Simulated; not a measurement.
# In2Ni3S2: which magnetic order is lowest

Wanted: the moments of In2Ni3S2 and the energy of each order that was tried.

Main program and level: unnamed code; PBEsol; plane-wave spin-polarised DFT, collinear, default PAW files, self-consistent single point.

## Step 1: Starting point

The structure is trigonal, space group R-3m (No. 166). Conventional cell: a = 5.378 Å, b = 5.378 Å, c = 13.482 Å, α = 90.00°, β = 90.00°, γ = 120.00°. Nearest to In lie 6 Ni at 2.69 Å and 2 S at 3.01 Å. Nearest to In lie 6 Ni at 2.73 Å and 6 S at 3.20 Å. Ni has 2 S at 2.15 Å nearest. S has 3 Ni at 2.15 Å and 4 In at 3.01 to 3.20 Å nearest. Farther neighbours and most contacts between anions are not listed.

## Step 2: Start 1: ferro +++

A self-consistent run from these starting moments shows which magnetic state they lead to.

All moments start parallel, the simplest order.

File input.yaml:

```yaml
crystal:
  lattice:
    - [2.6888421947, 1.5524037649, 4.4940345138]
    - [-2.6888421947, 1.5524037649, 4.4940345138]
    - [0.0, -3.1048075299, 4.4940345138]
  atoms:
    - { symbol: In, position: [0.5, 0.5, 0.5] }
    - { symbol: In, position: [0.0, 0.0, 0.0] }
    - { symbol: Ni, position: [0.5, 0.0, 0.0], spin: 1.0 }
    - { symbol: Ni, position: [0.0, 0.5, 0.0], spin: 1.0 }
    - { symbol: Ni, position: [0.0, 0.0, 0.5], spin: 1.0 }
    - { symbol: S, position: [0.72308081, 0.72308081, 0.72308081] }
    - { symbol: S, position: [0.27691919, 0.27691919, 0.27691919] }
magnetization:
  spin_polarized: true
kpoints:
  mp_grid: { grid: [8, 8, 8] }
hamiltonian:
  xc: pbesol
scf:
  occupations: { method: fermi_dirac, width: 0.1 }
checkpoint:
  write: ground.run
  compress: false
  write_wavefunctions: false
  write_every: 100000
```

The run is started by

```sh
$ dft run input.yaml --threads 8 --pin off --max-ram 15360MiB --backend cpu --events-out ev --progress --plain --runs-dir out
```

Numbers of over 12 decimals in the logs are rounded to 6 here.

The log of the run:

```text
Engine: dft, aarch64-unknown-linux-gnu
Pseudopotentials: kind: paw
Pseudopotential: In, paw, valence charge 13, recommended cutoff 420 eV (normal), In.paw
Pseudopotential: Ni, paw, valence charge 18, recommended cutoff 420 eV (normal), Ni.paw
Pseudopotential: S, paw, valence charge 6, recommended cutoff 420 eV (normal), S.paw
Functional definition: PBEsol
  exchange = pbesol_x
  correlation = pbesol_c
Crystal: 7 atoms, lattice volume = 112.553 Å³
Basis set: ecut = 420 eV, 2163 PW (Γ)
Bands: 57, of which v1, the nominal top of the filled ones, is band 46 counted from 1 (45 counted from 0)
Symmetry: 12 space group operations
Space group: R-3m (ITA 166), of the structure as read, at distance tolerance 4.8e-5 Å
Magnetic group: BNS 166.97 (UNI 1327), of the structure as read, at distance tolerance 4.8e-5 Å
k-points: 65 of 512
Non-local potential: In, projectors of the file, l = 0: 2, l = 1: 2, l = 2: 2, l = 3: 2
Non-local potential: Ni, projectors of the file, l = 0: 3, l = 1: 2, l = 2: 3, l = 3: 1
Non-local potential: S, projectors of the file, l = 0: 2, l = 1: 2, l = 2: 2
PAW form: soft (Blöchl's): semilocal exchange-correlation on the pseudo side does not see the compensation charge
PAW frozen core: In, regenerated for the run's functional, and the local potential with it (the file was generated under x = pbe(κ = 0.804, μ = 0.219515), c = pbe(β = 0.066725))
PAW frozen core: Ni, regenerated for the run's functional, and the local potential with it (the file was generated under x = pbe(κ = 0.804, μ = 0.219515), c = pbe(β = 0.066725))
PAW frozen core: S, regenerated for the run's functional, and the local potential with it (the file was generated under x = pbe(κ = 0.804, μ = 0.219515), c = pbe(β = 0.066725))
PAW one-centre angular grid: In, 590 points (default); XC on 64 Gauss nodes
PAW one-centre angular grid: Ni, 590 points (default); XC on 64 Gauss nodes
PAW one-centre angular grid: S, 110 points (default); XC on 64 Gauss nodes
Initial density: superposition of atomic densities (chi_scale 0.1, normalization cell, long waves kept (reshape's long-wave potential 0.01 eV rms))
Starting moments: Σ|m| = 3 μB on 3 of 7 sites
Initial wavefunctions: pseudopotential atomic-orbital guess
Functional: x = pbesol(κ = 0.804, μ = 0.123457), c = pbesol(β = 0.046)
SCF iter   1: F=—  HF=-30232.788853 eV  |F-HF|=—  |Δ(HF+E_count)|=         —  Δρ=1.13e-1 (↑3.51e-2 ↓1.13e-1)  dr2=1.37e1  dr2_m=4.59e0  M=0.260 μB ∫|m|=0.435 μB  β_m=0.30  ethr=3.10e-3  ⟨swp⟩=7.0  Hψ=28927  notcnv=0  defer=69
Mixer restart at iter 1: flushing history
preconditioner: auto → Kerker (q_TF=auto, 2.638 Å⁻¹)  [metal: Δε(μ)=0.024 eV  Ē_g=10.901 eV  σ=0.100 eV  W_gap=0.06  n_scr=26 (ndim 8)  ℏωp=28.9 eV  f_vac=0.000  D(μ)=2.76/eV (n_scr^D=14)]
spin=Collinear: Kerker preconditioning applied to the charge; magnetization (m = ρ↑ − ρ↓) channel mixes plain (no charge-response kernel on spin).
SCF iter   2: F=—  HF=-30236.699021 eV  |F-HF|=—  |Δ(HF+E_count)|=    3.91e0  Δρ=6.59e-2 (↑4.01e-2 ↓6.59e-2)  dr2=5.59e0  dr2_m=2.43e0  M=0.223 μB ∫|m|=0.369 μB  β_m=0.53  ethr=3.10e-3  ⟨swp⟩=2.9  Hψ=12651  notcnv=0  defer=295
SCF iter   3: F=—  HF=-30239.528279 eV  |F-HF|=—  |Δ(HF+E_count)|=    2.83e0  Δρ=5.54e-2 (↑2.45e-2 ↓5.54e-2)  dr2=8.05e0  dr2_m=2.61e-1  M=0.055 μB ∫|m|=0.132 μB  β_m=0.47  ethr=3.10e-3  ⟨swp⟩=3.2  Hψ=12101  notcnv=0  defer=297
SCF iter   4: F=—  HF=-30238.881090 eV  |F-HF|=—  |Δ(HF+E_count)|=   6.47e-1  Δρ=9.08e-3 (↑8.19e-3 ↓9.08e-3)  dr2=5.77e-1  dr2_m=7.74e-3  M=-0.000 μB ∫|m|=0.027 μB  β_m=0.73  ethr=3.10e-3  ⟨swp⟩=3.0  Hψ=12064  notcnv=0  defer=300
SCF iter   5: F=—  HF=-30238.823486 eV  |F-HF|=—  |Δ(HF+E_count)|=   5.76e-2  Δρ=7.70e-3 (↑6.14e-3 ↓7.70e-3)  dr2=1.39e-1  dr2_m=7.45e-4  M=-0.005 μB ∫|m|=0.010 μB  β_m=0.87  ethr=6.27e-4  ⟨swp⟩=2.1  Hψ=11554  notcnv=0  defer=333
SCF iter   6: F=—  HF=-30238.875402 eV  |F-HF|=—  |Δ(HF+E_count)|=   5.19e-2  Δρ=3.21e-3 (↑3.21e-3 ↓3.06e-3)  dr2=3.28e-2  dr2_m=7.80e-6  M=-0.000 μB ∫|m|=0.001 μB  β_m=0.93  ethr=1.51e-4  ⟨swp⟩=2.0  Hψ=10359  notcnv=0  defer=333
SCF iter   7: F=—  HF=-30238.871336 eV  |F-HF|=—  |Δ(HF+E_count)|=   4.07e-3  Δρ=1.11e-3 (↑1.11e-3 ↓1.03e-3)  dr2=4.07e-3  dr2_m=2.02e-6  M=-0.001 μB ∫|m|=0.001 μB  β_m=0.97  ethr=3.57e-5  ⟨swp⟩=2.0  Hψ=10431  notcnv=0  defer=333
SCF iter   8: F=—  HF=-30238.871019 eV  |F-HF|=—  |Δ(HF+E_count)|=   3.17e-4  Δρ=1.90e-4 (↑1.90e-4 ↓1.61e-4)  dr2=1.12e-4  dr2_m=3.57e-7  M=-0.000 μB ∫|m|=0.001 μB  β_m=0.91  ethr=4.43e-6  ⟨swp⟩=1.3  Hψ=8676  notcnv=0  defer=312
SCF iter   9: F=—  HF=-30238.870992 eV  |F-HF|=—  |Δ(HF+E_count)|=   2.72e-5  Δρ=7.03e-5 (↑6.81e-5 ↓7.03e-5)  dr2=2.18e-5  dr2_m=2.50e-8  M=-0.000 μB ∫|m|=0.000 μB  β_m=0.96  ethr=1.22e-7  ⟨swp⟩=2.3  Hψ=12361  notcnv=0  defer=312
SCF iter  10: F=—  HF=-30238.870989 eV  |F-HF|=—  |Δ(HF+E_count)|=   3.64e-6  Δρ=1.83e-5 (↑1.82e-5 ↓1.83e-5)  dr2=1.55e-6  dr2_m=5.18e-10  M=-0.000 μB ∫|m|=0.000 μB  β_m=0.95  ethr=2.37e-8  ⟨swp⟩=2.0  Hψ=9170  notcnv=0  defer=312
SCF iter  11: F=—  HF=-30238.870988 eV  |F-HF|=—  |Δ(HF+E_count)|=   1.32e-7  Δρ=7.47e-6 (↑7.47e-6 ↓7.13e-6)  dr2=2.15e-7  dr2_m=4.67e-11  M=-0.000 μB ∫|m|=0.000 μB  β_m=0.92  ethr=1.68e-9  ⟨swp⟩=2.2  Hψ=12426  notcnv=0  defer=312
SCF iter  12: F=—  HF=-30238.870988 eV  |F-HF|=—  |Δ(HF+E_count)|=   2.80e-8  Δρ=1.00e-6 (↑1.00e-6 ↓9.75e-7)  dr2=4.49e-9  dr2_m=8.29e-13  M=-0.000 μB ∫|m|=0.000 μB  β_m=0.95  ethr=2.34e-10  ⟨swp⟩=2.0  Hψ=9991  notcnv=0  defer=312
SCF iter  13: F=-30238.870988 eV  HF=-30238.870988 eV  |F-HF|=8.91e-10  |Δ(HF+E_count)|=  5.06e-10  Δρ=5.13e-7 (↑5.13e-7 ↓5.08e-7)  dr2=1.10e-9  dr2_m=2.22e-14  M=0.000 μB ∫|m|=0.000 μB  ethr=4.88e-12  ⟨swp⟩=1.8  Hψ=20100  notcnv=0
SCF 1 converged in 13 iterations: F = -30238.870988 eV  dr2 = 1.10e-9
  greatest PAW one-centre occupation: 1.001 electrons in one spin orbital (limit 2), on the Ni atom at site 3 (counted from 0), in its partial waves of l = 1
WARN: the starting moments were not kept: the SCF closed with an absolute magnetisation of 3.0e-7 μB, where they sum to 3 μB in size (3 sites). That is at most 0.1 of that sum. Measured as dr2_m measures the in/out step, that magnetisation stands 2.4e-14 eV from none, at or under the dr2_threshold of 1.0e-7 eV: it is no larger than a step whose dr2_m would equal this threshold. The system may hold no moment; this SCF [...]
SCF converged after 13 iterations
Magnetization: 0.0000 μB (46.0000 up, 46.0000 down)
Absolute magnetization: 0.0000 μB (∫|ρ↑−ρ↓|, with the PAW one-centre terms)
Spin contamination: 0.0000 ħ² per cell (⟨S²⟩ above its minimum at these occupations)
Per-site moments (μB) at R_I (Å): [(-1.5835795014391469e-9, 1.109147), (-5.689062364521312e-9, 1.126589), (5.009751562963413e-8, 0.886582), (5.0097515965366855e-8, 0.886582), (5.009751581298479e-8, 0.886582), (1.938559518052903e-8, 0.886582), (1.9385595182971027e-8, 0.886582)]
Free energy (F): -30238.870988 eV
Harris-Foulkes:  -30238.870988 eV  (|F-HF|=8.91e-10)
Internal energy: -30238.763197 eV  (E = F + TS)
E sigma→0 (E₀):  -30238.817093 eV
Entropy (-TS):   -0.107791 eV (-15.399 meV/atom)
Fermi energy:    12.638368 eV
--- Per-component energies (eV) ---
  E_band       = -1082.389040
  E_kinetic    = 1557.050713
  E_local      = -16806.112514  (includes V_loc(G=0)·N_el)
  E_nonlocal   = 2713.154192
  E_hartree    = 7180.457806
  E_xc         = -874.984050
  E_vxc        = -705.628678  (∫ρ·V_xc dr)
  E_paw        = -14129.709262  (= ΣΔE_a)
  E_vpaw       = -2201.774789  (= ΣTr[D̂ρ^β])
  E_aug_tail   = 0.001645  (compensation charges beyond the density's cutoff)
  E_ewald      = -9879.809298
  E_core_change = 1.187570  (= ΣΔE_core)
  E_smearing   = -0.107791  (= −TS)
  E_closure    = -0.000000  (closes the sum)
  Σ components = -30238.870988   (vs F -30238.870988, Δ=0.00e0)
```

Elapsed: 12 s, on 8 threads of Arm Neoverse V1, shared host; peak memory 1 GiB.

The site moment vanishes on all atoms.

The run ends non-magnetic by the rule used here (no moment over 0.15 μB; the largest is 0.000).

## Step 3: Start 2: antiferro q=(0,1/2,1/2) +−+−+−

Wavevectors q are in fractions of the reciprocal vectors of the first cell as typed.

Opposed moments come next; the k mesh has the same density, so that energies compare.

The cell is doubled to 14 atoms to hold this order.

File input.yaml:

```yaml
crystal:
  lattice:
    - [2.6888421947, 1.5524037649, 4.4940345138]
    - [-5.3776843894, 3.1048075298, 8.9880690276]
    - [-2.6888421947, -1.552403765, 8.9880690276]
  atoms:
    - { symbol: In, position: [0.5, 0.0, 0.5] }
    - { symbol: In, position: [0.5, 0.5, 0.5] }
    - { symbol: In, position: [0.0, 0.0, 0.0] }
    - { symbol: In, position: [0.0, 0.5, 0.0] }
    - { symbol: Ni, position: [0.5, 0.0, 0.0], spin: 1.0 }
    - { symbol: Ni, position: [0.5, 0.5, 0.0], spin: -1.0 }
    - { symbol: Ni, position: [0.0, 0.25, 0.0], spin: 1.0 }
    - { symbol: Ni, position: [0.0, 0.75, 0.0], spin: -1.0 }
    - { symbol: Ni, position: [0.0, 0.75, 0.5], spin: 1.0 }
    - { symbol: Ni, position: [0.0, 0.25, 0.5], spin: -1.0 }
    - { symbol: S, position: [0.72308081, 0.0, 0.72308081] }
    - { symbol: S, position: [0.72308081, 0.5, 0.72308081] }
    - { symbol: S, position: [0.27691919, 0.0, 0.27691919] }
    - { symbol: S, position: [0.27691919, 0.5, 0.27691919] }
magnetization:
  spin_polarized: true
kpoints:
  mp_grid: { grid: [8, 4, 8] }
hamiltonian:
  xc: pbesol
scf:
  occupations: { method: fermi_dirac, width: 0.1 }
checkpoint:
  write: ground.run
  compress: false
  write_wavefunctions: false
  write_every: 100000
```

The log of the run:

```text
basis.fft_grid_basis auto: the FFT boxes are laid along the combinations [[1, 0, 0], [0, 1, -1], [-1, 0, 1]] of the cell's own vectors, 5.462, 5.378 and 7.665 Å long. The dense box has 40×36×54 points. Along the cell's own vectors, as sized, it would have 40×75×64, 2.47 times as many. basis.fft_grid_basis: typed keeps the cell's own vectors: state it where this run's energies or levels are differenced outside the engine with another run's, or held beside a run that keeps those vectors.
[...]
Crystal: 14 atoms, lattice volume = 225.106 Å³
Basis set: ecut = 420 eV, 4379 PW (Γ), FFT grids on a1, a2−a3, −a1+a3
Bands: 114, of which v1, the nominal top of the filled ones, is band 92 counted from 1 (91 counted from 0)
Symmetry: 2 space group operations
[...]
k-points: 86 of 256 (time reversal used)
[...]
Starting moments: Σ|m| = 6 μB on 6 of 14 sites
Starting magnetic order: antiferromagnet; a translation exchanges its spin sublattices: spin-degenerate at every k-point
[...]
SCF iter   1: F=—  HF=-60465.612823 eV  |F-HF|=—  |Δ(HF+E_count)|=         —  Δρ=8.44e-2 (↑8.44e-2 ↓8.44e-2)  dr2=2.75e1  dr2_m=9.49e0  M=0.000 μB ∫|m|=0.758 μB  β_m=0.30  ethr=3.10e-3  ⟨swp⟩=5.0  Hψ=35081  notcnv=0  defer=382
[...]
SCF iter  15: F=-60477.742027 eV  HF=-60477.742027 eV  |F-HF|=1.12e-8  |Δ(HF+E_count)|=   6.27e-9  Δρ=1.19e-6 (↑1.19e-6 ↓1.19e-6)  dr2=1.09e-8  dr2_m=1.22e-14  M=0.000 μB ∫|m|=0.000 μB  ethr=5.84e-12  ⟨swp⟩=1.0  Hψ=22424  notcnv=0
SCF 1 converged in 15 iterations: F = -60477.742027 eV  dr2 = 1.09e-8
[...]
SCF converged after 15 iterations
Magnetization: 0.0000 μB (92.0000 up, 92.0000 down)
Absolute magnetization: 0.0000 μB (∫|ρ↑−ρ↓|, with the PAW one-centre terms)
[...]
Per-site moments (μB) at R_I (Å): [(3.096856806937863e-10, 1.109147), (-3.096856806937882e-10, 1.109147), (1.715602030099873e-11, 1.126589), (-1.715602030099992e-11, 1.126589), (2.9178885193318926e-9, 0.886582), (-2.9178885193318947e-9, 0.886582), (2.6983774863873854e-8, 0.886582), (-2.6983774863873864e-8, 0.886582), (2.6983774672815273e-8, 0.886582), (-2.698377467281528e-8, 0.886582), (-3.8294234234381663e-10, 0.886582), (3.8294234234381343e-10, 0.886582), (6.347122731271375e-9, 0.886582), (-6.347122731271375e-9, 0.886582)]
Free energy (F): -60477.742027 eV
[...]
Internal energy: -60477.526446 eV  (E = F + TS)
E sigma→0 (E₀):  -60477.634236 eV
Entropy (-TS):   -0.215581 eV (-15.399 meV/atom)
Fermi energy:    12.638364 eV
[...]
--- Band table (eV; the first three rows and the last of 172) ---
  k-point 0 ↑: bands = [... 88 lower, 11.5966, 11.6636, 11.9286, 11.9889, 12.3641, 12.3641, 13.1448, 13.2015, ... 18 higher]
  k-point 1 ↑: bands = [... 88 lower, 11.5255, 11.7182, 12.0662, 12.0714, 12.5139, 12.5555, 13.3248, 13.4389, ... 18 higher]
  k-point 2 ↑: bands = [... 88 lower, 11.8280, 11.8515, 12.2620, 12.3022, 12.7092, 13.0727, 13.1793, 13.6922, ... 18 higher]
  k-point 85 ↓: bands = [... 88 lower, 11.9149, 11.9149, 12.4867, 12.4867, 12.8659, 12.8659, 13.2705, 13.2705, ... 18 higher]
```

Run time: 4.5 min. Hardware: 8 threads; peak memory 4.2 GiB; 36 min of CPU time.

The site moment vanishes on all atoms.

The run ends non-magnetic by the rule used here (no moment over 0.15 μB; the largest is 0.000).

## Step 4: What came out

| Property | Result |
| --- | --- |
| lowest state found | non-magnetic |
| starts that kept a moment | 0 of 2 |

None of the 2 starts keeps a moment, so these runs find no magnetism at this level; orders in larger cells may still exist. The runs' energies spread over 0.0035 meV an atom.

What this leaves open: Only free energies at a smearing of 0.1 eV are compared; with states at the Fermi level the differences shift at zero width. Only 1 distinct collinear end states were compared; further patterns, canted and longer-period orders are not in the ranking. The cell is a computed entry of a database, at its computed volume; whether it is the phase that this substance takes at low temperature was not checked, so the results belong to this structure alone. This state has no gap, for one spin at least. Whether the real crystal is a metal was not checked: correlation or a distortion that this level or cell lacks can open a gap in such compounds.

[Logs and program files are shortened in this print: banners, set-up blocks, solver, clock and traceback lines can be left out without a mark of their own.]

[Logs are printed without paths, hosts, clocks, repeated set-up lines and the standing remarks that a program may print on its own settings, such as how far it seeks lower states.]

[Hosts, paths, dates, database ids (printed as entryN), source tags and the programs' standing remarks are cut or masked in the printed files.]

[Where a cell is said to come from a database of computed structures, the database is the Materials Project.]
